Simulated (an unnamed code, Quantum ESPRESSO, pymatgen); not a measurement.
# Rb2IrF6: is the PBEsol cell converged?

The experiment: a structure determination of Rb2IrF6 (doi:10.1107/S1600536807059995, 2007; from the Crystallography Open Database) gives coordinates of symmetry P-3m1 and, in the standard setting, a = 5.9718 Å, c = 4.7939 Å, at 296 K. The entry comes from a compilation or from a paper whose title names another subject. No second independent entry passed a screen for date, conditions and known doubts. An edge of 5.9777 Å at 295 K is reported in arxiv:1709.09027. The calculations give a static lattice, without the thermal and zero-point expansion that the measured cell holds, so a cell somewhat smaller than measured can be the better one. Before PBEsol is judged against this, how far do numerical settings and the program move its result?

Calculated with the unnamed code; plane-wave DFT, scalar-relativistic, without spin-orbit coupling; levels PBEsol, program as each step says.

Most raw output is cut from this account.

## 1. Set-up

The structure is trigonal, space group P-3m1 (No. 164). Conventional cell: a = 5.972 Å, b = 5.972 Å, c = 4.794 Å, α = 90.00°, β = 90.00°, γ = 120.00°. Nearest to Rb lie 12 F at 2.95 to 3.08 Å. Nearest to Ir lie 6 F at 1.93 Å. F has 1 Ir at 1.93 Å and 4 Rb at 2.95 to 3.08 Å nearest. Farther neighbours and most contacts between anions are not listed.

## 2. PBEsol, the base run

The work starts with PBEsol at the base settings of this series. The cutoff is 420 eV.

Contents of input.yaml:

```yaml
crystal:
  lattice:
    - [5.9718, 0.0, 0.0]
    - [-2.9859, 5.1717305063, 0.0]
    - [0.0, 0.0, 4.7939]
  atoms:
    - { symbol: Rb, position: [0.6666666667, 0.3333333333, 0.20338] }
    - { symbol: Rb, position: [0.3333333333, 0.6666666667, 0.79662] }
    - { symbol: Ir, position: [0.0, 0.0, 0.5] }
    - { symbol: F, position: [0.1565, 0.313, 0.2798] }
    - { symbol: F, position: [0.687, 0.8435, 0.2798] }
    - { symbol: F, position: [0.1565, 0.8435, 0.2798] }
    - { symbol: F, position: [0.313, 0.1565, 0.7202] }
    - { symbol: F, position: [0.8435, 0.687, 0.7202] }
    - { symbol: F, position: [0.8435, 0.1565, 0.7202] }
kpoints:
  mp_grid: { grid: [5, 5, 6] }
scf:
  occupations: { method: fermi_dirac, width: 0.05 }
hamiltonian:
  xc: pbesol
  pseudopotentials: { kind: paw, paw: { folder: soft_1 }, xc_functional: pbe }
relax:
  f_tol: 0.01
  max_steps: 60
  cell: { stress_tol: 0.02 }
output:
  forces: true
  stress: true
  write_density: true
  write_potential: true
  elf: true
  volumetric_format: npy
```

Started as:

```console
dft run input.yaml --threads 4 --pin off --max-ram 16384MiB --backend cpu --events-out ev --progress --plain --runs-dir out
```

The job ended after 25 s (4 threads of Arm Neoverse V1, shared host; peak memory 0.5 GiB; 95 s of CPU time).

The PAW files were generated with PBE; the program regenerates their frozen core and local potential for this functional.

Step by step:

```csv
step,energy less that of the first step (eV),largest force component (eV/Å),pressure (GPa),volume (Å³)
1,0.0000,0.3048,1.06,148.06
2,-0.0236,0.0304,0.46,144.83
3,-0.0229,0.0077,0.06,146.55
4,-0.0227,0.0006,0.00,146.65
5*,-0.0200,0.0005,-0.03,146.65
6,-0.0203,0.0008,0.00,146.49
7*,-0.0200,0.0008,-0.01,146.49
```

Relaxation steps marked * repeat the geometry before them on a plane-wave basis chosen anew for their cell, so energy and pressure can jump there.

The run keeps the 12 symmetry operations that it works with, so distortions that break them were not tested.

```csv
"conventional cell, symmetrised",before,after,change
a (Å),5.972,5.940,-0.5 %
b (Å),5.972,5.940,-0.5 %
c (Å),4.794,4.795,+0.0 %
volume (Å³/atom),16.45,16.28,-1.1 %
```

The atoms that moved most (Å, as changes of fractional coordinates times the final cell):

```csv
atom,dx,dy,dz,length
Rb1,0.000,0.000,0.045,0.045
Rb2,0.000,0.000,-0.045,0.045
F9,-0.018,0.011,0.006,0.022
F8,0.000,-0.021,0.006,0.022
F6,0.018,-0.011,-0.006,0.022
F4,0.000,0.021,-0.006,0.022
F7,0.018,0.011,0.006,0.022
F5,-0.018,-0.011,-0.006,0.022
```

Final coordinates:

```xyz
9
Lattice="5.9395 0.0000 0.0000 -2.9698 5.1438 0.0000 0.0000 0.0000 4.7948" Properties=species:S:1:pos:R:3 pbc="T T T"
Rb    2.9698    1.7146    1.0200
Rb    0.0000    3.4292    3.7748
Ir    0.0000    0.0000    2.3974
F     0.0000    1.6313    1.3359
F     1.5570    4.3281    1.3359
F    -1.5570    4.3281    1.3359
F     1.4127    0.8156    3.4590
F     2.9698    3.5125    3.4590
F     4.5268    0.8156    3.4590
```

Conventional cell: a = 5.9395 Å (-0.54 %), c = 4.7948 Å (+0.02 %); volume 16.277 Å³ an atom.

PBEsol: volume error -1.1 %.

## 3. PBEsol, k-mesh 2×2×3

This run takes the base input with another k-mesh, to see whether the cell has converged in Brillouin-zone sampling.

input.yaml: that of step 2 with these lines changed.

```diff
@@ -16,3 +16,3 @@
 kpoints:
-  mp_grid: { grid: [5, 5, 6] }
+  mp_grid: { grid: [2, 2, 3] }
 scf:
@@ -29,5 +29 @@
   stress: true
-  write_density: true
-  write_potential: true
-  elf: true
-  volumetric_format: npy
```

It took 5.6 s on 4 threads; peak memory 0.38 GiB.

Conventional cell: a = 5.9365 Å (-0.59 %), c = 4.7947 Å (+0.02 %); volume 16.260 Å³ an atom.

PBEsol, k-mesh 2×2×3: volume error -1.2 %, against -1.1 % for PBEsol; the edges move by 0.05 % at most.

## 4. PBEsol, cutoff 300 eV

This run takes the base input with another plane-wave cutoff. Stress converges more slowly with the basis than energy does, so cells feel a low cutoff first.

input.yaml: that of step 3 with these lines changed.

```diff
@@ -16,3 +16,3 @@
 kpoints:
-  mp_grid: { grid: [2, 2, 3] }
+  mp_grid: { grid: [5, 5, 6] }
 scf:
@@ -29 +29,3 @@
   stress: true
+basis:
+  ecutwfc: 300
```

Run time: 45 s. Hardware: 4 threads; peak memory 0.38 GiB; 2.8 min of CPU time.

Conventional cell: a = 5.9486 Å (-0.39 %), c = 4.7821 Å (-0.25 %); volume 16.283 Å³ an atom.

PBEsol, cutoff 300 eV: volume error -1.0 %, against -1.1 % for PBEsol; the edges move by 0.27 % at most.

## 5. PBEsol, cutoff 600 eV

input.yaml: that of step 4 with these lines changed.

```diff
@@ -30,2 +30,2 @@
 basis:
-  ecutwfc: 300
+  ecutwfc: 600
```

Elapsed: 25 s, on 4 threads; peak memory 0.65 GiB.

Conventional cell: a = 5.9388 Å (-0.55 %), c = 4.7941 Å (0.00 %); volume 16.270 Å³ an atom.

PBEsol, cutoff 600 eV: volume error -1.1 %, against -1.1 % for PBEsol; the edges move by 0.02 % at most.

## 6. PBEsol, k-mesh 6×6×8

input.yaml: that of step 5 with these lines changed.

```diff
@@ -16,3 +16,3 @@
 kpoints:
-  mp_grid: { grid: [5, 5, 6] }
+  mp_grid: { grid: [6, 6, 8] }
 scf:
@@ -29,3 +29 @@
   stress: true
-basis:
-  ecutwfc: 600
```

Run time: 43 s. Hardware: 4 threads; peak memory 0.56 GiB; 2.8 min of CPU time.

Conventional cell: a = 5.9396 Å (-0.54 %), c = 4.7948 Å (+0.02 %); volume 16.277 Å³ an atom.

PBEsol, k-mesh 6×6×8: volume error -1.1 %, against -1.1 % for PBEsol; the edges move by 0.00 % at most.

## 7. PBEsol (QE, GBRV)

Another program, Quantum ESPRESSO, with other potentials tests how much of the PBEsol result belongs to the implementation.

Contents of pw.in:

```
&control
  calculation = 'vc-relax'
  pseudo_dir = './'
  outdir = './tmp'
  disk_io = 'none'
  tstress = .true.
  tprnfor = .true.
  forc_conv_thr = 3.89e-04
  etot_conv_thr = 1.0e-4
  nstep = 60
/
&system
  ibrav = 0
  nat = 9
  ntyp = 3
  ecutwfc = 40
  ecutrho = 240
  occupations = 'smearing'
  smearing = 'fd'
  degauss = 0.00367
/
&electrons
  conv_thr = 4.5e-08
  mixing_beta = 0.4
  electron_maxstep = 120
/
&ions
/
&cell
  press_conv_thr = 0.15
/
ATOMIC_SPECIES
  Rb 85.468 rb_pbesol_v1.uspp.F.UPF
  Ir 192.217 ir_pbesol_v1.2.uspp.F.UPF
  F 18.998 f_pbesol_v1.4.uspp.F.UPF
CELL_PARAMETERS angstrom
  5.97180000 0.00000000 0.00000000
  -2.98590000 5.17173051 0.00000000
  0.00000000 0.00000000 4.79390000
ATOMIC_POSITIONS crystal
  Rb 0.66666667 0.33333333 0.20338000
  Rb 0.33333333 0.66666667 0.79662000
  Ir 0.00000000 0.00000000 0.50000000
  F 0.15650000 0.31300000 0.27980000
  F 0.68700000 0.84350000 0.27980000
  F 0.15650000 0.84350000 0.27980000
  F 0.31300000 0.15650000 0.72020000
  F 0.84350000 0.68700000 0.72020000
  F 0.84350000 0.15650000 0.72020000
K_POINTS automatic
  5 5 6 0 0 0
```

Started as:

```console
OMP_NUM_THREADS=1 mpirun -n 4 pw.x -nk 4 -in pw.in > pw.x.log
```

Conventional cell: a = 5.9203 Å (-0.86 %), c = 4.7580 Å (-0.75 %); volume 16.047 Å³ an atom.

PBEsol (QE, GBRV): volume error -2.5 %, against -1.1 % for PBEsol; the edges move by 0.77 % at most; the session doesn't test why, and the cutoff of that run wasn't checked.

## 8. All runs together

```csv
run,Δa (%),Δc (%),c/a,ΔV (%),largest atom shift from the start (Å),wall time
PBEsol,-0.54,+0.02,0.8073,-1.1,0.045,25 s
"PBEsol, k-mesh 2×2×3",-0.59,+0.02,0.8077,-1.2,0.038,5.6 s
"PBEsol, cutoff 300 eV",-0.39,-0.25,0.8039,-1.0,0.043,45 s
"PBEsol, cutoff 600 eV",-0.55,0.00,0.8072,-1.1,0.044,25 s
"PBEsol, k-mesh 6×6×8",-0.54,+0.02,0.8073,-1.1,0.045,43 s
"PBEsol (QE, GBRV)",-0.86,-0.75,0.8037,-2.5,0.040,–
```

The measured c/a is 0.8028. Shifts are changes of fractional coordinates times the final cell. The unnamed code times are on 4 threads of Arm Neoverse V1, shared host.

## 9. Results

```yaml
measured_volume: 16.451 Å³ an atom
pbesol_base_settings: 16.277 Å³ an atom (-1.1 %)
range_over_the_runs_of_the_table: -2.5 to -1.0 %
```

In words: Among the runs of the table, settings and programs move the PBEsol volume by 1.4 points at most (PBEsol (QE, GBRV)) and single edges by 0.77 %, against a volume error of -1.1 % in the base run. A denser mesh and a higher cutoff move no edge by more than 0.02 %. Across programs and their potentials the volume differs by -1.4 points (PBEsol (QE, GBRV)); their own cutoffs and meshes weren't tested, so this compares set-ups and not programs. Thermal and zero-point motion add to the measured volume, from a few tenths of a percent in stiff or open networks to a few percent in soft salts, soft metals and crystals of the lightest elements. A static lattice lacks it, so the fair target lies below the measured volume, by an amount that wasn't calculated. The base run ends metallic, which semilocal functionals often give for oxides and halides that have a gap; the true state of Rb2IrF6 wasn't checked here. No run shown here has spin-orbit coupling, which can matter for elements this heavy. The series held 17 more runs that this account leaves out, of which 6 used unsound settings on purpose. Their results may lie outside the ranges given here.

[Logs are printed without paths, hosts, clocks, repeated set-up lines and the standing remarks that a program may print on its own settings, such as how far it seeks lower states.]

[Hosts, paths, dates, database ids (printed as entryN), source tags and the programs' standing remarks are cut or masked in the printed files.]

[Quantum ESPRESSO's closing line is left out.]

[This study's Quantum ESPRESSO runs used version 7.5.]
